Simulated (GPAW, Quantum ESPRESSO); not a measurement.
# Near-edge structure at the Cl K edge of ZrCl (P-3m1), part 5 of 5

Aim: the Cl K edge of ZrCl (P-3m1) by two routes, a Lanczos recursion (XSpectra) and a sum over empty bands (GPAW), to see which features are robust.

Quantum ESPRESSO 7.5 and GPAW 26.7.0; core-hole supercells, plane-wave PAW LDA.

So far. Step 10 (Ground state of the crystal (GPAW)): The mesh shows no gap, so the system is treated as a metal and the core electron is put at the Fermi level (neutral cell). Step 11 (Spectrum without a core hole, Cl atom 3 (GPAW)): Main maxima below 24 eV (height): 1.2 eV (0.88), 3.4 eV (1.83), 6.5 eV (1.27), 8.8 eV (1.53) and 19.6 eV (1.12). 

## 13. Spectrum with XCH, Cl atom 3 (GPAW)

Level of this step: X-ray absorption from dipole matrix elements to empty bands, plane-wave PAW LDA (GPAW).

The holes are 5.8 Å apart. The excited electron is kept in the cell, where it fills the lowest empty states and screens the hole. After the field has converged, empty bands are computed with the density fixed and the dipole matrix elements are summed.

xas.py

```python
import numpy as np
from ase import Atoms
from ase.parallel import parprint, paropen
from gpaw import GPAW, PW, FermiDirac, Mixer, MixerDif, setup_paths
from gpaw.test import gen
setup_paths.insert(0, '.')
gen('Cl', name='fch1s', xcname='LDA', corehole=(1, 0, 1), write_xml=True)
from gpaw.mpi import world
world.barrier()

atoms = Atoms('Zr6Cl6',
    cell=[[5.02081657, 2.8987698, 0],
     [0, -5.7975396, 0],
     [0, 0, -9.5681473]],
    scaled_positions=[[0, 0.66666667, 0.63112519],
     [0.33333333, 0.33333333, 0.63112519],
     [0.66666667, 0, 0.63112519],
     [0.33333333, 0, 0.36887481],
     [0.66666667, 0.66666667, 0.36887481],
     [0, 0.33333333, 0.36887481],
     [0, 0.66666667, 0.1809483],
     [0.33333333, 0.33333333, 0.1809483],
     [0.66666667, 0, 0.1809483],
     [0.33333333, 0, 0.8190517],
     [0.66666667, 0.66666667, 0.8190517],
     [0, 0.33333333, 0.8190517]],
    pbc=True)
atoms.calc = calc = GPAW(legacy_gpaw=True, mode=PW(500), xc='LDA', setups={6: 'fch1s'},
    kpts={'size': (3, 3, 2), 'gamma': True}, occupations=FermiDirac(0.1),
    charge=-1, mixer=Mixer(0.1, 5, 50), maxiter=150,
    convergence={'density': 0.0001}, txt='scf.txt')
energy = atoms.get_potential_energy() + calc.get_reference_energy()
ef = calc.get_fermi_level()
out = dict(energy=energy, fermi=ef, forces=atoms.get_forces().tolist())
parprint(f'all-electron energy {energy:.4f} eV, Fermi level {ef:.4f} eV')
ev = np.array([[calc.get_eigenvalues(k, s) for k in range(len(calc.get_ibz_k_points()))] for s in range(calc.get_number_of_spins())])
out['homo'], out['lumo'], out['counts'] = ev[ev < ef].max(), ev[ev > ef].min(), sorted(set((ev < ef).sum((0, 2)).tolist()))
out['filled'] = (ev[:, 0] < ef).sum(1).tolist()

from ase.units import Ha
from gpaw.xas import dipole_matrix_elements
nb = int(calc.get_number_of_electrons() / 2) + 198
top, nb = nb, nb + 8 + nb // 12
nscf = calc.fixed_density(kpts={'size': (4, 4, 2), 'gamma': True}, nbands=nb,
    convergence={'bands': top, 'eigenstates': 1e-5}, maxiter=60, txt='nscf.txt')
cell = atoms.cell.array
ops = [cell.T @ U.T @ np.linalg.inv(cell.T) for U in nscf.wfs.kd.symmetry.op_scc]
E = np.arange(-6, 34, 0.1)
fwhm = np.interp(E, [4, 25], [0.9, 3.5])
Y, X, zero, highest = 0, 0, 1e9, 1e9
for spin in range(nscf.get_number_of_spins()):
    wfs = nscf.wfs
    A = dipole_matrix_elements(wfs.setups[6])
    eps = np.zeros((wfs.kd.nibzkpts, nb))
    d = np.zeros((3, A.shape[1], wfs.kd.nibzkpts, nb), complex)
    for kpt in wfs.kpt_u:
        if kpt.s == spin and 6 in kpt.P_ani:
            eps[kpt.k] = kpt.eps_n * Ha
            d[:, :, kpt.k] = (kpt.weight * wfs.nspins / 2) ** 0.5 * np.inner(A, kpt.P_ani[6])
    world.sum(eps)
    world.sum(d)
    T = np.einsum('amkn,bmkn->abkn', d, d.conj()).real
    T = sum(np.einsum('ai,ijkn,bj->abkn', R, T, R) for R in ops) / len(ops)
    empty = eps > ef
    zero, highest = min(zero, eps[empty].min()), min(highest, eps[:, top - 1].min())
    lines = [(eps, T, empty)] if spin == 0 else lines + [(eps, T, empty)]
for eps, T, empty in lines:
    f = np.einsum('aakn->akn', T).reshape(3, -1)
    x = eps.ravel() - zero
    w = np.interp(x, E, fwhm) / 2.35482
    g = np.exp(-0.5 * ((E[:, None] - x) / w) ** 2) / (w * (2 * np.pi) ** 0.5)
    Y = Y + (f * empty.ravel()) @ g.T
    X = X + (f * ~empty.ravel()) @ g.T
out.update(E=E.round(2).tolist(), xas=Y.tolist(), xes=X.tolist(), zero=zero, valid=highest - zero, nk=len(eps), nb=nb)
for i in range(0, len(E), 10):
    parprint(f'{E[i]:7.2f}', *(f'{v:10.3e}' for v in Y[:, i]))
import json
with paropen('out.json', 'w') as f:
    json.dump(out, f)
```

Started as:

```sh
OMP_NUM_THREADS=1 mpirun -n 4 gpaw python xas.py
```

Numbers of over 12 decimals in the logs are rounded to 6 here.

The program printed:

```text
Input parameters:
  charge: -1
  convergence: {density: 0.0001}
  kpts: {gamma: True,
         size: (3, 3, 2)}
  maxiter: 150
  mixer: {backend: pulay,
          beta: 0.1,
          method: separate,
          nmaxold: 5,
          weight: 50}
  mode: {ecut: 500.0,
         name: pw}
  occupations: {fixmagmom: False,
                name: fermi-dirac,
                width: 0.1}
  setups: {6: fch1s}

Initialize ...

[... PAW data sets ...]

Reference energy: -658998.085002  # eV

Spin-paired calculation

[... convergence settings ...]
Symmetries present (total): 2
  [... symmetry matrices ...]

18 k-points: 3 x 3 x 2 Monkhorst-Pack grid + [0.000000,0.000000,1/4]
8 k-points in the irreducible part of the Brillouin zone
       k-points in crystal coordinates                weights
   0:     0.00000000    0.00000000    0.00000000          1/18
   1:     0.00000000    0.00000000    0.50000000          1/18
   2:     0.33333333   -0.33333333    0.00000000          4/18
   3:     0.33333333   -0.33333333    0.50000000          4/18
   4:     0.33333333    0.00000000    0.00000000          2/18
   5:     0.33333333    0.00000000    0.50000000          2/18
   6:     0.33333333    0.33333333    0.00000000          2/18
   7:     0.33333333    0.33333333    0.50000000          2/18

Wave functions: Plane wave expansion
  Cutoff energy: 500.000 eV
  Number of coefficients (min, max): 7038, 7139
  Pulay-stress correction: 0.000000 eV/Ang^3 (de/decut=0.000000)
  Using FFTW library
  Wavefunction extrapolation:
    Improved wavefunction reuse through dual PAW basis

Occupation numbers: Fermi-Dirac:
  width: 0.1000  # eV

Eigensolver
   Davidson(niter=2)

Densities:
  Coarse grid: 30*30*50 grid
  Fine grid: 60*60*100 grid
  Total Charge: 0.000000

Density mixing:
  Method: separate
  Backend: pulay
  Linear mixing parameter: 0.1
  old densities: 5
  Width of damping distribution: 1.1
  Damping of long wavelength oscillations: 50

[... Hamiltonian set-up ...]
Number of atoms: 12
Number of atomic orbitals: 102
Number of bands in calculation: 73
Number of valence electrons: 115
Bands to converge: occupied

... initialized

Initializing position-dependent things.

Density initialized from atomic densities
Creating initial wave functions:
  73 bands from LCAO basis set

                   Cl
             Cl
              Zr
       Cl
        Zr       Zr
                   Zr
             Zr
              Cl
       Zr
        Cl       Cl

Atomic positions and initial magnetic moments

Positions:
   0 Zr     0.000000   -3.865026   -6.038699    ( 0.0000,  0.0000,  0.0000)
   1 Zr     1.673606   -0.966257   -6.038699    ( 0.0000,  0.0000,  0.0000)
   2 Zr     3.347211    1.932513   -6.038699    ( 0.0000,  0.0000,  0.0000)
   3 Zr     1.673606    0.966257   -3.529449    ( 0.0000,  0.0000,  0.0000)
   4 Zr     3.347211   -1.932513   -3.529449    ( 0.0000,  0.0000,  0.0000)
   5 Zr     0.000000   -1.932513   -3.529449    ( 0.0000,  0.0000,  0.0000)
   6 Cl     0.000000   -3.865026   -1.731340    ( 0.0000,  0.0000,  0.0000)
   7 Cl     1.673606   -0.966257   -1.731340    ( 0.0000,  0.0000,  0.0000)
   8 Cl     3.347211    1.932513   -1.731340    ( 0.0000,  0.0000,  0.0000)
   9 Cl     1.673606    0.966257   -7.836807    ( 0.0000,  0.0000,  0.0000)
  10 Cl     3.347211   -1.932513   -7.836807    ( 0.0000,  0.0000,  0.0000)
  11 Cl     0.000000   -1.932513   -7.836807    ( 0.0000,  0.0000,  0.0000)

Unit cell:
           periodic     x           y           z      points  spacing
  1. axis:    yes    5.020817    2.898770    0.000000    30     0.1674
  2. axis:    yes    0.000000   -5.797540    0.000000    30     0.1674
  3. axis:    yes    0.000000    0.000000   -9.568147    50     0.1914

  Lengths:   5.797540   5.797540   9.568147
  Angles:   90.000000  90.000000 120.000000

Effective grid spacing dv^(1/3) = 0.1836

iter:   1   -96.277331
iter:   2   -89.723989   -0.27  -1.10
iter:   3   -89.024341   -1.08  -1.33
iter:   4   -88.207094   -1.11  -1.43
iter:   5   -88.113648   -1.90  -1.68
iter:   6   -88.063239   -2.00  -1.76
iter:   7   -88.074539c  -2.33  -1.91
iter:   8   -88.037192c  -2.80  -2.06
iter:   9   -88.036878c  -2.79  -2.51
iter:  10   -88.031367c  -3.93  -2.69
iter:  11   -88.030055c  -3.24  -2.85
iter:  12   -88.029164c  -4.16  -3.04
iter:  13   -88.029087c  -5.30  -3.43
iter:  14   -88.029028c  -5.64  -3.52
iter:  15   -88.029058c  -6.22  -3.67
iter:  16   -88.029049c  -6.23  -3.85
iter:  17   -88.029035c  -6.37  -4.20c
iter:  18   -88.029039c  -7.32  -4.29c
iter:  19   -88.029045c  -7.00  -4.43c
iter:  20   -88.029040c  -7.80c -4.75c

Converged after 20 iterations.

Dipole moment: (-0.000000, -0.341154, 0.828501) |e|*Ang

Energy contributions relative to reference atoms: (reference = -658998.085002)

Kinetic:        +37.322371
Potential:      -46.819666
External:        +0.000000
XC:             -80.538680
Entropy (-ST):   -0.286155
Local:           +2.150011
SIC:             +0.000000
--------------------------
Free energy:    -88.172118
Extrapolated:   -88.029040

Showing only first 2 kpts
 Kpt  Band  Eigenvalues  Occupancy
  0    55      6.31681    1.99883
  0    56      7.48940    0.02714
  0    57      7.51807    0.02045
  0    58      7.51807    0.02044

  1    55      6.29435    1.99906
  1    56      7.50396    0.02351
  1    57      7.54453    0.01573
[...]
Fermi level: 7.06078

No gap
No difference between direct/indirect transitions

Forces in eV/Ang:
  0 Zr    0.00000   -0.00001   -0.22834
  1 Zr    0.00000   -0.00000   -0.18737
  2 Zr   -0.00000   -0.00000   -0.18737
  3 Zr    0.60930   -0.35179   -0.55912
  4 Zr   -0.60930   -0.35179   -0.55912
  5 Zr    0.00000    0.70357   -0.55911
  6 Cl    0.00000    0.00002    1.44152
  7 Cl   -0.00000    0.00000   -0.35685
  8 Cl    0.00000    0.00000   -0.35685
  9 Cl   -0.00525    0.00302    0.51875
 10 Cl    0.00525    0.00302    0.51875
 11 Cl    0.00000   -0.00605    0.51871
Scalar-relativistic atomic LDA calculation for Cl (Chlorine, Z=17)
Core hole in 1s state (1s occupation: 1.0)
450 radial gridpoints.
|------------------------------------------------|
|------------------------------------------------|
[... the atom generator's iteration count ...]

Energy contributions:
-------------------------
Kinetic:     +356.732518
XC:           -22.239746
Potential:   -690.338691
-------------------------
Total:       -355.845919

state      eigenvalue         ekin         rmax
-----------------------------------------------
1s^1.0 :  -107.726002   141.772241        0.059
2s^2.0 :   -10.972790    23.767707        0.349
2p^6.0 :    -8.968435    23.615349        0.282
3s^2.0 :    -1.303438     4.240034        1.185
3p^5.0 :    -0.820961     3.450540        1.257
-----------------------------------------------
(units: Bohr and Hartree)

Generating PAW setup
Kinetic energy of the core from tauc = 331.998599
Cutoffs:
rc(s)=1.500
rc(p)=1.500
rc(d)=1.500
rc(vbar)=1.350
rc(comp)=1.500
rc(nct)=1.500

Kinetic energy of the core states: 330.999752
Charge: 1.0
Core electrons: 9.0
Valence electrons: 7.0
Pseudo-core charge: 0.090694
Shape function alpha=4.444
Pseudo-electron charge 7.494753
state    eigenvalue         norm
--------------------------------
3s(2) :    -1.303438     1.198160
*s    :    -0.303438
3p(5) :    -0.820961     1.001548
*p    :     0.179039
*d    :     0.000000
--------------------------------

Diagonalizing with gridspacing h=0.050

state   all-electron     PAW
-------------------------------
3s:      -1.303438    -1.304343
3p:      -0.820961    -0.822054
*d:                   -0.151956
*f:                   -0.015229
-------------------------------
all-electron energy -659086.1140 eV, Fermi level 7.0608 eV
[...]
31.00  1.633e-06  1.633e-06  1.923e-06
  32.00  1.605e-06  1.605e-06  1.756e-06
  33.00  1.588e-06  1.588e-06  1.647e-06
```

The Cl K spectrum, Cl atom 3, excited-electron core hole (neutral cell) (energy from the lowest empty level; intensity scaled to a mean of 1 over the first 20 eV; polarised curves are means over the symmetry-equivalent atoms):

| E (eV) | isotropic | ε ⊥ c | ε ∥ c |
| --- | --- | --- | --- |
| -2.0 | 0.00 | 0.00 | 0.00 |
| -1.0 | 0.00 | 0.00 | 0.00 |
| 0.0 | 0.26 | 0.34 | 0.10 |
| 1.0 | 0.83 | 1.01 | 0.47 |
| 2.0 | 1.27 | 0.85 | 2.12 |
| 3.0 | 1.26 | 1.28 | 1.24 |
| 4.0 | 0.55 | 0.59 | 0.46 |
| 5.0 | 1.03 | 0.78 | 1.54 |
| 6.0 | 1.44 | 1.03 | 2.26 |
| 7.0 | 1.05 | 1.19 | 0.76 |
| 8.0 | 1.49 | 1.77 | 0.95 |
| 9.0 | 1.24 | 1.53 | 0.68 |
| 10.0 | 0.85 | 1.04 | 0.47 |
| 11.0 | 0.71 | 0.79 | 0.55 |
| 12.0 | 0.71 | 0.71 | 0.70 |
| 13.0 | 0.77 | 0.70 | 0.90 |
| 14.0 | 0.80 | 0.68 | 1.03 |
| 15.0 | 0.85 | 0.76 | 1.03 |
| 16.0 | 0.97 | 0.90 | 1.10 |
| 17.0 | 1.05 | 0.97 | 1.21 |
| 18.0 | 1.15 | 1.13 | 1.18 |
| 19.0 | 1.22 | 1.31 | 1.05 |
| 20.0 | 1.14 | 1.26 | 0.91 |
| 21.0 | 1.03 | 1.09 | 0.89 |
| 22.0 | 0.99 | 0.99 | 1.01 |
| 23.0 | 1.00 | 0.95 | 1.09 |
| 24.0 | 1.01 | 0.97 | 1.10 |
| 25.0 | 1.04 | 1.00 | 1.12 |
| 26.0 | 1.07 | 1.02 | 1.17 |
| 27.0 | 1.09 | 1.02 | 1.22 |
| 28.0 | 1.08 | 1.00 | 1.25 |
| 29.0 | 1.06 | 0.97 | 1.24 |
| 30.0 | 1.03 | 0.95 | 1.19 |
| 31.0 | 0.99 | 0.93 | 1.10 |
| 32.0 | 0.95 | 0.92 | 1.01 |

Main maxima below 24 eV (height): 2.4 eV (1.49), 5.7 eV (1.54), 8.0 eV (1.49) and 19.0 eV (1.22). 

The total-energy difference is 2826.24 eV. With the free-atom term of -17.80 eV for this edge, the photon energy is 2808.44 eV.

## 14. The two programs side by side

The line shapes differ (Lorentzian half width 0.4 eV up to 4 eV, rising linearly to 1.75 eV at 25 eV (not a setting of the program: the run's 0.4 eV curve was folded afterwards with a further Lorentzian above 4 eV), against Gaussian full width 0.9 eV up to 4 eV, rising linearly to 3.5 eV at 25 eV), so both get a further Gaussian of 1.5 eV full width before they are compared; the Lorentzian tails remain.

| E (eV) | XSpectra | GPAW |
| --- | --- | --- |
| -2.00 | 0.08 | 0.00 |
| -1.25 | 0.13 | 0.02 |
| -0.50 | 0.24 | 0.15 |
| 0.25 | 0.48 | 0.44 |
| 1.00 | 0.75 | 0.77 |
| 1.75 | 1.01 | 1.08 |
| 2.50 | 1.16 | 1.24 |
| 3.25 | 1.08 | 1.05 |
| 4.00 | 0.93 | 0.78 |
| 4.75 | 0.98 | 0.89 |
| 5.50 | 1.19 | 1.22 |
| 6.25 | 1.23 | 1.26 |
| 7.00 | 1.21 | 1.22 |
| 7.75 | 1.26 | 1.33 |
| 8.50 | 1.25 | 1.33 |
| 9.25 | 1.13 | 1.14 |
| 10.00 | 0.97 | 0.90 |
| 10.75 | 0.87 | 0.76 |
| 11.50 | 0.82 | 0.72 |
| 12.25 | 0.81 | 0.73 |
| 13.00 | 0.82 | 0.76 |
| 13.75 | 0.84 | 0.79 |
| 14.50 | 0.87 | 0.83 |
| 15.25 | 0.91 | 0.88 |
| 16.00 | 0.96 | 0.96 |
| 16.75 | 1.01 | 1.03 |
| 17.50 | 1.05 | 1.10 |
| 18.25 | 1.08 | 1.16 |
| 19.00 | 1.10 | 1.19 |
| 19.75 | 1.09 | 1.16 |
| 20.50 | 1.06 | 1.09 |
| 21.25 | 1.03 | 1.03 |
| 22.00 | 1.00 | 1.00 |
| 22.75 | 1.00 | 1.00 |
| 23.50 | 1.00 | 1.01 |
| 24.25 | 1.00 | 1.02 |
| 25.00 | 1.01 | 1.04 |
| 25.75 | 1.01 | 1.06 |
| 26.50 | 1.01 | 1.08 |
| 27.25 | 1.00 | 1.08 |
| 28.00 | 1.00 | 1.08 |
| 28.75 | 0.99 | 1.06 |
| 29.50 | 0.97 | 1.04 |
| 30.25 | 0.95 | 1.02 |
| 31.00 | 0.93 | 0.99 |
| 31.75 | 0.92 | 0.96 |

|  | XSpectra | GPAW |
| --- | --- | --- |
| k mesh of the spectrum | 6×6×3 | 4×4×2 |
| cutoff (eV) | 694 | 500 |
| highest intensity below 16 eV after the common broadening, eV (height) | 8.0 (1.27) | 8.1 (1.36) |
| zero, corrected photon energy (eV) | 2809.0 | 2808.4 |
| core time, hole field and spectrum | 29 min | – |

## 15. With and without the hole

XSpectra's curves. Both curves are counted from their own zero, so only the shift of weight within the empty states shows.

| E (eV) | no hole | XCH |
| --- | --- | --- |
| -2.0 | 0.05 | 0.05 |
| -1.0 | 0.08 | 0.09 |
| 0.0 | 0.24 | 0.32 |
| 1.0 | 0.70 | 0.77 |
| 2.0 | 0.71 | 1.09 |
| 3.0 | 1.39 | 1.14 |
| 4.0 | 1.31 | 0.70 |
| 5.0 | 0.66 | 0.94 |
| 6.0 | 1.00 | 1.43 |
| 7.0 | 1.24 | 1.07 |
| 8.0 | 1.10 | 1.48 |
| 9.0 | 1.49 | 1.30 |
| 10.0 | 1.45 | 0.87 |
| 11.0 | 1.13 | 0.83 |
| 12.0 | 0.96 | 0.72 |
| 13.0 | 0.88 | 0.84 |
| 14.0 | 0.80 | 0.78 |
| 15.0 | 0.72 | 0.85 |
| 16.0 | 0.82 | 0.99 |
| 17.0 | 0.96 | 1.04 |
| 18.0 | 1.01 | 1.13 |
| 19.0 | 1.09 | 1.33 |
| 20.0 | 1.18 | 1.21 |
| 21.0 | 1.18 | 1.04 |
| 22.0 | 0.96 | 1.02 |
| 23.0 | 1.00 | 1.04 |
| 24.0 | 1.07 | 1.01 |
| 25.0 | 0.96 | 1.25 |
| 26.0 | 1.23 | 1.12 |
| 27.0 | 1.05 | 1.04 |
| 28.0 | 1.07 | 1.17 |
| 29.0 | 1.12 | 1.02 |
| 30.0 | 1.04 | 1.10 |
| 31.0 | 1.09 | 0.92 |
| 32.0 | 0.92 | 0.96 |

With each curve scaled to its own mean, the area from −2 to 6 eV with the hole is 5.9 against 5.5, and the centre of weight from −1 to 20 eV moves by +0.1 eV (first and strongest maxima below 20 eV: 1.3 eV (0.80), 3.6 eV (1.55), 8.7 eV (1.60) and 10.2 eV (1.48) without the hole, 2.4 eV (1.28), 5.9 eV (1.49), 8.0 eV (1.48) and 19.2 eV (1.37) with it); the shape changes all the same, by 24 % r.m.s.

## 16. What came out

- absorber and edge: Cl K, atom 3 of the ground-state input (counted from 1)
- surroundings: 3 Zr at 2.64 Å (pyramidal, site symmetry 3m)
- highest intensity below 16 eV (XSpectra, narrow line): 5.9 eV above the zero, height 1.49
- photon energy of the zero, with the added terms: 2809.0 eV (raw 2826.8 eV; LDA puts this hole about 10 eV below PBE, itself good to a few eV)

In words: The two programs agree closely: 8 % r.m.s. remains over the first 14 eV after a relative shift of 0.0 eV, and their photon-energy zeros differ by 0.6 eV. In XSpectra the Cl K edge of atom 3, with 3 Zr at 2.64 Å (pyramidal, site symmetry 3m), has its highest intensity of the first 16 eV at 5.9 eV above the zero, near 2815 eV in photon energy (LDA puts this hole about 10 eV below PBE, itself good to a few eV), 1.5 times the mean level of the first 20 eV (Lorentzian half width 0.4 eV). In XSpectra: With each curve scaled to its own mean, the area from −2 to 6 eV with the hole is 5.9 against 5.5, and the centre of weight from −1 to 20 eV moves by +0.1 eV (first and strongest maxima below 20 eV: 1.3 eV (0.80), 3.6 eV (1.55), 8.7 eV (1.60) and 10.2 eV (1.48) without the hole, 2.4 eV (1.28), 5.9 eV (1.49), 8.0 eV (1.48) and 19.2 eV (1.37) with it); the shape changes all the same, by 24 % r.m.s. In GPAW: With each curve scaled to its own mean, the area from −2 to 6 eV with the hole is 6.0 against 5.6, and the centre of weight from −1 to 20 eV moves by +0.1 eV (first and strongest maxima below 20 eV: 1.2 eV (0.88), 3.4 eV (1.83), 6.5 eV (1.27) and 8.8 eV (1.53) without the hole, 2.4 eV (1.49), 5.7 eV (1.54) and 8.0 eV (1.49) with it); the shape changes all the same, by 29 % r.m.s. In XSpectra, at the Cl K edge of atom 3 polarisation matters most near 5.9 eV, where the curves differ by 1.3 on this scale. 3 further runs of this session are left out of this account as redundant. The unit cell's mesh shows no gap over 0.35 eV. That is right for a metallic compound; for a small-gap or correlated insulator it would be the fault of the functional or of the assumed magnetic order, and the hole would be screened too well. The holes are only 5.8 Å apart, so the shape is probably not converged with cell size; no larger cell was run here. Lifetime broadening is put in by hand, and intensities beyond about 20 eV depend on it and on the partial waves. The structure is a computed Materials Project entry and may be a hypothetical form.

[Banner, clock and machine lines of the logs are left out without a mark of their own.]

[Logs are printed without paths, hosts, clocks, repeated set-up lines and the standing remarks that a program may print on its own settings, such as how far it seeks lower states.]

[Hosts, paths, dates, database ids (printed as entryN), source tags and the programs' standing remarks are cut or masked in the printed files.]

[Lists of maxima count a maximum above −3 eV only where it reaches 4 % of the highest in the window and stands out from its surroundings by 2 % of it (1.5 % where it reaches 55 %); shoulders and weaker maxima are passed over, and of the rest the first, up to two pre-edge ones and the few strongest are named.]
